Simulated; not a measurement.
**Electron–phonon renormalisation of the gap of AlAs**

Aim: by how much do lattice vibrations shift the gap of AlAs at 0 K and on heating?

Main program and level: unnamed code; DFT PBE, scalar-relativistic, plane waves, PAW.

## Step 1: Set-up

Symmetry: F-43m, No. 216, cubic system. Conventional cell: a = 5.661 Å, b = 5.661 Å, c = 5.661 Å, α = 90.00°, β = 90.00°, γ = 90.00°. Nearest to Al lie 4 As at 2.45 Å. Nearest to As lie 4 Al at 2.45 Å. Farther neighbours are not listed.

## Step 2: The cell as tabulated

The cell keeps its given size, so that the results do not carry the functional's error in volume. Symmetry or small forces leave the ions in place.

input.yaml

```yaml
crystal:
  lattice:
    - [0.0, 2.8304, 2.8304]
    - [2.8304, 0.0, 2.8304]
    - [2.8304, 2.8304, 0.0]
  atoms:
    - { symbol: Al, position: [0.0, 0.0, 0.0] }
    - { symbol: As, position: [0.75, 0.75, 0.75] }
kpoints:
  mp_grid: { grid: [8, 8, 8] }
hamiltonian:
  xc: pbe
scf:
  occupations: { method: gaussian, width: 0.02 }
output:
  forces: true
  stress: true
  eigenvalues: true
  populations: true
  write_density: true
  write_potential: true
  elf: true
  volumetric_format: npy
```

Command:

```console
dft run input.yaml --threads 8 --pin off --max-ram 16384MiB --backend cpu --events-out ev --progress --plain --runs-dir out
```

Numbers of over 12 decimals in the logs are rounded to 6 here.

What it wrote:

```text
Engine: dft, aarch64-unknown-linux-gnu
Pseudopotentials: kind: paw
Pseudopotential: Al, paw, valence charge 3, recommended cutoff 420 eV (normal), Al.paw
Pseudopotential: As, paw, valence charge 15, recommended cutoff 420 eV (normal), As.paw
Functional definition: PBE
  parameter kappa = 0.804
  parameter beta = 0.066725
  exchange = pbe_x(kappa = kappa, mu = beta*pi^2/3)
  correlation = pbe_c(beta = beta)
Crystal: 2 atoms, lattice volume = 45.350 Å³
Basis set: ecut = 420 eV, 893 PW (Γ), exchange–correlation on 54×54×54 points (8 copies of the dense FFT grid, shifted against one another)
Bands: 13, of which v1, the nominal top of the filled ones, is band 9 counted from 1 (8 counted from 0)
Symmetry: 24 space group operations
Space group: F-43m (ITA 216), of the structure as read, at distance tolerance 3.6e-5 Å
k-points: 29 of 512 (time reversal used)
Non-local potential: Al, projectors of the file, l = 0: 2, l = 1: 2, l = 2: 1
Non-local potential: As, projectors of the file, l = 0: 2, l = 1: 2, l = 2: 3, l = 3: 1
PAW form: soft (Blöchl's): semilocal exchange-correlation on the pseudo side does not see the compensation charge
PAW one-centre angular grid: Al, 110 points (default); XC on 64 Gauss nodes
PAW one-centre angular grid: As, 590 points (default); XC on 64 Gauss nodes
Initial density: superposition of atomic densities (neutral atoms: chi_scale 0, normalization atom), corrected by the library's trained network
Initial wavefunctions: pseudopotential atomic-orbital guess
Functional: x = pbe(κ = 0.804, μ = 0.219515), c = pbe(β = 0.066725)
SCF iter   1: F=—  HF=-5394.602280 eV  |F-HF|=—  |Δ(HF+E_count)|=         —  Δρ=1.65e-3  dr2=2.26e-3  ethr=1.77e-3  ⟨swp⟩=6.1  Hψ=2339  notcnv=0
preconditioner: auto → none  [insulator: Δε(μ)=1.420 eV  Ē_g=9.908 eV  σ=0.020 eV  W_gap=1.00  n_scr=14 (ndim 8)  ℏωp=15.6 eV  f_vac=0.006  D(μ)=0.00/eV (n_scr^D=0)  ε∞_Penn≈3.5]
SCF iter   2: F=—  HF=-5394.601575 eV  |F-HF|=—  |Δ(HF+E_count)|=   7.05e-4  Δρ=4.86e-4  dr2=1.04e-4  ethr=1.26e-5  ⟨swp⟩=2.1  Hψ=807  notcnv=0
SCF iter   3: F=—  HF=-5394.601616 eV  |F-HF|=—  |Δ(HF+E_count)|=   4.09e-5  Δρ=1.96e-4  dr2=1.21e-5  ethr=5.77e-7  ⟨swp⟩=1.9  Hψ=463  notcnv=0
SCF iter   4: F=—  HF=-5394.601586 eV  |F-HF|=—  |Δ(HF+E_count)|=   3.05e-5  Δρ=2.07e-5  dr2=9.71e-8  ethr=6.71e-8  ⟨swp⟩=2.0  Hψ=493  notcnv=0
iter 5 did not close the SCF: its close was put off for the readings that it lacked (scf_convergence_deferred on its scf_iter line)
SCF iter   5: F=-5394.601586 eV  HF=-5394.601586 eV  |F-HF|=1.53e-8  |Δ(HF+E_count)|=   1.63e-7  Δρ=2.79e-6  dr2=4.01e-9  ethr=5.39e-10  ⟨swp⟩=2.0  Hψ=638  notcnv=0
SCF iter   6: F=-5394.601586 eV  HF=-5394.601586 eV  |F-HF|=6.69e-10  |Δ(HF+E_count)|=   6.85e-9  Δρ=1.11e-6  dr2=2.94e-10  ethr=2.23e-11  ⟨swp⟩=4.9  Hψ=1872  notcnv=0
SCF 1 converged in 6 iterations: F = -5394.601586 eV  dr2 = 2.94e-10
  greatest PAW one-centre occupation: 0.999 electrons in one spin orbital (limit 2), on the As atom at site 1 (counted from 0), in its partial waves of l = 2
SCF converged after 6 iterations
Free energy (F): -5394.601586 eV
Harris-Foulkes:  -5394.601586 eV  (|F-HF|=6.69e-10)
Internal energy: -5394.601586 eV  (E = F + TS)
E sigma→0 (E₀):  -5394.601586 eV
Fermi energy:    7.089464 eV
--- Per-component energies (eV) ---
  E_band       = -266.311867
  E_kinetic    = 126.813924
  E_local      = -2113.596806  (includes V_loc(G=0)·N_el)
  E_nonlocal   = -659.939318
  E_hartree    = 1130.642569
  E_xc         = -119.114237
  E_vxc        = -108.460291  (∫ρ·V_xc dr)
  E_paw        = -2303.071665  (= ΣΔE_a)
  E_vpaw       = 227.585465  (= ΣTr[D̂ρ^β])
  E_aug_tail   = 0.000006  (compensation charges beyond the density's cutoff)
  E_ewald      = -1456.336059
  E_smearing   = -0.000000  (= −TS)
  E_closure    = 0.000000  (closes the sum)
  Σ components = -5394.601586   (vs F -5394.601586, Δ=0.00e0)
--- Forces (eV/Å), atoms counted from 1 ---
  atom   1  Al    -0.00000000     0.00000000    -0.00000000
  atom   2  As     0.00000000     0.00000000    -0.00000000
  max |Σ_I F_I| component: 1.91e-16 eV/Å
--- Stress (GPa, compression-positive) ---
        2.586561      -0.000000      -0.000000
        0.000000       2.586561       0.000000
       -0.000000       0.000000       2.586561
  P = ⅓ Tr σ = 2.5866 GPa (25.866 kbar)
--- Band table (eV; the first three rows and the last of 29) ---
  k-point 0: bands = [... 5 lower, -5.4965, 6.3671, 6.3671, 6.3671, 8.4211, 10.6706, 10.6706, 10.6706]
  k-point 1: bands = [... 5 lower, -5.3438, 4.9437, 6.2069, 6.2069, 9.1675, 10.9518, 10.9518, 11.0734]
  k-point 2: bands = [... 5 lower, -4.9203, 2.9885, 5.8906, 5.8906, 8.9908, 11.2919, 11.2919, 12.8236]
  k-point 28: bands = [... 5 lower, -3.5011, 1.2909, 3.1984, 3.5536, 10.6960, 12.0178, 12.0829, 12.4338]
--- Löwdin populations: 2 sites ---
  site symbol       q [e]
     0     Al      2.5999
     1     As     15.3485
  spilling = 0.002868 (of n_electrons = 18.000000)
```

It took 0.44 s on 8 threads of Arm Neoverse V2, shared host; peak memory 0.34 GiB; 2.1 s of CPU time.

Numbers from this step:

| Item | Value |
| --- | --- |
| free energy | -5394.6016 eV |
| pressure | 2.587 GPa |
| energy per atom | -2697.3008 eV |
| volume per atom | 22.67 Å³/atom |
| VBM k | 0, 0, 0 |
| CBM k | 0, -0.5, -0.5 |
| gap on the ground-state mesh | 1.445 eV |
| direct gap on the ground-state mesh | 2.054 eV |

Valence density in the ac plane of a cell with a along [110], b along [-110] and c along [001] of the cube at fractional y = 0.000, with atoms of Al and As within 0.2 Å of it. It is the smooth field of the valence electrons, not physical close to the nuclei.

Ten steps, logarithmic in the rise over the least value, from '0' (0 e/Å³) to '9' (23 e/Å³), each cell a mean:
```
0000000000000000000000
0000000000000000000000
1000000000110000000001
0000000000000000000000
0000000000000000000000
0000000000000000000000
0000000000000000000000
0000111000000001110000
0001222100000012221000
0012465310000124653100
0013798521000137985210
0123799521101237995211
1122465321111224653211
0112222221001122222210
0011111111000111111110
```
Columns run along a (8.0 Å), rows up along c (5.7 Å), edges of the conventional cell, whose origin can differ from the input's. Atoms in or near the plane, at fractional coordinates: Al at (0.50, 0.00), Al at (0.00, 0.00), As at (0.75, 0.25), As at (0.25, 0.25).

Electrostatic potential energy in the ac plane of a cell with a along [110], b along [-110] and c along [001] of the cube at fractional y = 0.000, with atoms of Al and As within 0.2 Å of it. With pseudopotentials it is smooth inside the atoms' cores, unlike the true potential.

Ten even steps from '0' (-10 eV) to '9' (11 eV), each cell a mean:
```
4016899840240168998402
0047999862000479998620
4578999986545789999865
8899999998888999999988
9999999999999999999999
9999999999999999999999
9999999999999999999999
9999888999999998889999
9997423689999974236899
9983142169999831421699
9861699148998616991489
7761699137777616991377
1353143154213531431542
1036423550010364235500
5116888740451168887404
```
Columns run along a (8.0 Å; values clipped at the 3rd and 97th percentile), rows up along c (5.7 Å), edges of the conventional cell, whose origin can differ from the input's. Atoms in or near the plane, at fractional coordinates: Al at (0.50, 0.00), Al at (0.00, 0.00), As at (0.75, 0.25), As at (0.25, 0.25).

ELF in the ac plane of a cell with a along [110], b along [-110] and c along [001] of the cube at fractional y = 0.000, with atoms of Al and As within 0.2 Å of it. It is the smooth field of the valence electrons, not physical close to the nuclei.

Ten even steps from '_' (0.02) to '@' (0.89), each cell a mean:
```
____--====--======..______--====--======..__
..::::::..__....::::....::::::..__....::::..
==--::..________..--====--::..________..--==
--::..__________..::::--::..__________..::::
..__________________....__________________..
____________________________________________
______..::----..____________..::----..______
____..--++****==::________..--++****==::____
__..--++######**==::____..--++######**==::__
__::++****++++****==..__::++****++++****==..
::==##**==::::++##**--::==##**==::::++##**--
==##%%##==::::**%%%%++==##%%##==::::**%%%%++
==%%@@%%**==++%%@@@@++==%%@@%%**==++%%@@@@++
..++@@@@%%####@@@@%%::..++@@@@%%####@@@@%%::
....**%%######%%%%--__....**%%######%%%%--__
```
Columns run along a (8.0 Å), rows up along c (5.7 Å), edges of the conventional cell, whose origin can differ from the input's. Atoms in or near the plane, at fractional coordinates: Al at (0.50, 0.00), Al at (0.00, 0.00), As at (0.75, 0.25), As at (0.25, 0.25).

## Step 3: Curvature at the band edges

The curvature is taken from levels at small steps around each extremum, in 13 directions and at two step lengths.

input.yaml, the sections that differ from step 2:

```yaml
scf:
  occupations: { method: gaussian, width: 0.01 }
  n_extra_bands: 8
output:
  eigenvalues: true
  eigenstates:
    kpoints:
      - [0.0, -0.5, -0.5]
      - [0.0, -0.496396223, -0.496396223]
      - [0.003603777, -0.5, -0.496396223]
      - [0.003603777, -0.496396223, -0.5]
      - [0.002548255, -0.497451745, -0.494903489]
      - [-0.002548255, -0.497451745, -0.5]
      - [0.002548255, -0.494903489, -0.497451745]
      - [-0.002548255, -0.5, -0.497451745]
      [... 204 more points cut here ...]
checkpoint:
  read: start.run
  write: ck
  compress: false
  write_wavefunctions: false
  write_every: 100000
# crystal, kpoints, hamiltonian: as in step 2
```

What it wrote:

```text
Warning: checkpoint.read: basis.xc_grid differs: saved 2, current 1 (points along each axis for each point of the dense box; where the key is left out runs that use forces, runs that use the stress, dielectric runs by a finite field, finite-displacement phonons, runs of phonons.displacement_patterns under a GGA or a meta-GGA, phonons by method: dfpt, dielectric runs by the response, runs on support functions, runs on [...]
[...]
Crystal: 2 atoms, lattice volume = 45.350 Å³
Basis set: ecut = 420 eV, 893 PW (Γ)
Bands: 17, of which v1, the nominal top of the filled ones, is band 9 counted from 1 (8 counted from 0)
Symmetry: 24 space group operations
[...]
k-points: 29 of 512 (time reversal used)
[...]
iter 1 solved again at ethr=2.10e-7 eV; its pass at ethr=3.10e-3 eV (dr2=3.78e-5 eV) is discarded
SCF iter   1: F=—  HF=-5394.601638 eV  |F-HF|=—  |Δ(HF+E_count)|=         —  Δρ=1.73e-6  dr2=6.16e-10  ethr=2.10e-7  ⟨swp⟩=2.9  Hψ=4004  notcnv=0
eigensolver tolerance schedule: the retry pair's looser diagonalisation over-reported the residual by 61445.93 of it (diagonalisation noise at an unbounded share of the residual, at the tolerance the schedule requests for it); recorded, not acted on — ethr = c·dr2/N_el stays at c = 1.0e-1
[...]
SCF iter   2: F=-5394.601638 eV  HF=-5394.601638 eV  |F-HF|=2.06e-10  |Δ(HF+E_count)|=   1.84e-8  Δρ=1.23e-6  dr2=3.70e-10  ethr=3.42e-12  ⟨swp⟩=3.9  Hψ=1366  notcnv=0
SCF 1 converged in 2 iterations: F = -5394.601638 eV  dr2 = 3.70e-10
[...]
NSCF: frozen V_eff on 212 k-points
SCF converged after 2 iterations
Free energy (F): -5394.601638 eV
[...]
Internal energy: -5394.601638 eV  (E = F + TS)
E sigma→0 (E₀):  -5394.601638 eV
Fermi energy:    7.089452 eV
[...]
--- Band table (eV; the first three rows and the last of 29) ---
  k-point 0: bands = [... 5 lower, -5.4965, 6.3671, 6.3671, 6.3671, 8.4212, 10.6706, 10.6706, 10.6706, ... 4 higher]
  k-point 1: bands = [... 5 lower, -5.3438, 4.9437, 6.2069, 6.2069, 9.1675, 10.9518, 10.9518, 11.0734, ... 4 higher]
  k-point 2: bands = [... 5 lower, -4.9203, 2.9885, 5.8905, 5.8905, 8.9908, 11.2919, 11.2919, 12.8236, ... 4 higher]
  k-point 28: bands = [... 5 lower, -3.5011, 1.2909, 3.1983, 3.5536, 10.6960, 12.0178, 12.0829, 12.4338, ... 4 higher]
```

Wall time 1.4 s (8 threads); peak memory 0.34 GiB.

This step gave:

```yaml
gap: 1.445 eV
least_direct_gap_at_the_extrema: 2.054 eV
```

Principal masses from central differences at 0.008 and 0.03 1/Å; none where several bands meet, where no mass tensor could be fitted or where the gap at the point is too small for a parabola. Band extrema:

```csv
band,point,k1,k2,k3,valleys in the zone,degeneracy,E - E_VBM (eV),direct gap there (eV),m1 (m_e),m2 (m_e),m3 (m_e),DOS mass of one valley (m_e),conductivity mass (m_e),non-parabolicity (1/eV)
conduction,X,0,-0.5,-0.5,3,1,1.445,3.611,0.238,0.238,0.849,0.364,0.314,-
conduction,Γ,0,0,0,1,1,2.054,2.054,0.114,0.114,0.114,0.114,0.114,0.63
conduction,L,0,0,-0.5,4,1,2.149,2.97,0.144,0.144,1.66,0.325,0.207,-
valence,Γ,0,0,0,1,3,0,2.054,-,-,-,-,-,-
```

Cartesian directions of the cell. Directional masses, by row:

| band | point | branch from the edge | offset from the edge (eV) | m along 100 (m_e) | m along 010 (m_e) | m along 001 (m_e) | m along 110 (m_e) | m along 101 (m_e) | m along 011 (m_e) | m along 111 (m_e) |
| --- | --- | --- | --- | --- | --- | --- | --- | --- | --- | --- |
| conduction | X | 1 | 0 | 0.847 | 0.238 | 0.238 | 0.372 | 0.372 | 0.239 | 0.314 |
| conduction | Γ | 1 | 0 | 0.114 | 0.114 | 0.114 | 0.114 | 0.114 | 0.114 | 0.114 |
| conduction | L | 1 | 0 | 0.207 | 0.207 | 0.207 | 0.368 | 0.144 | 0.144 | 0.16 |
| valence | Γ | 1 | 0 | 0.481 | 0.481 | 0.481 | 5.13 | 5.13 | 5.13 | 1.22 |
| valence | Γ | 2 | 0 | 0.481 | 0.481 | 0.481 | 0.481 | 0.481 | 0.481 | 1.22 |
| valence | Γ | 3 | 0 | 0.12 | 0.12 | 0.12 | 0.0977 | 0.0977 | 0.0977 | 0.092 |

Band alignment, in eV, zero at the valence-band maximum:

```csv
,energy (eV)
conduction X,1.45
conduction Γ,2.05
conduction L,2.15
valence Γ,0.00
valence Γ,0.00
valence Γ,0.00
```

The refined gap is 1.445 eV, within a few meV of the value on the ground-state mesh. The valence top is threefold here, which spin–orbit coupling would split.

[end of part 1 of 5]

[Launcher and loader lines and one remark on files are left out of these logs.]

[Logs are printed without paths, hosts, clocks, repeated set-up lines and the standing remarks that a program may print on its own settings, such as how far it seeks lower states.]

[Hosts, paths, dates, database ids (printed as entryN), source tags and the programs' standing remarks are cut or masked in the printed files.]
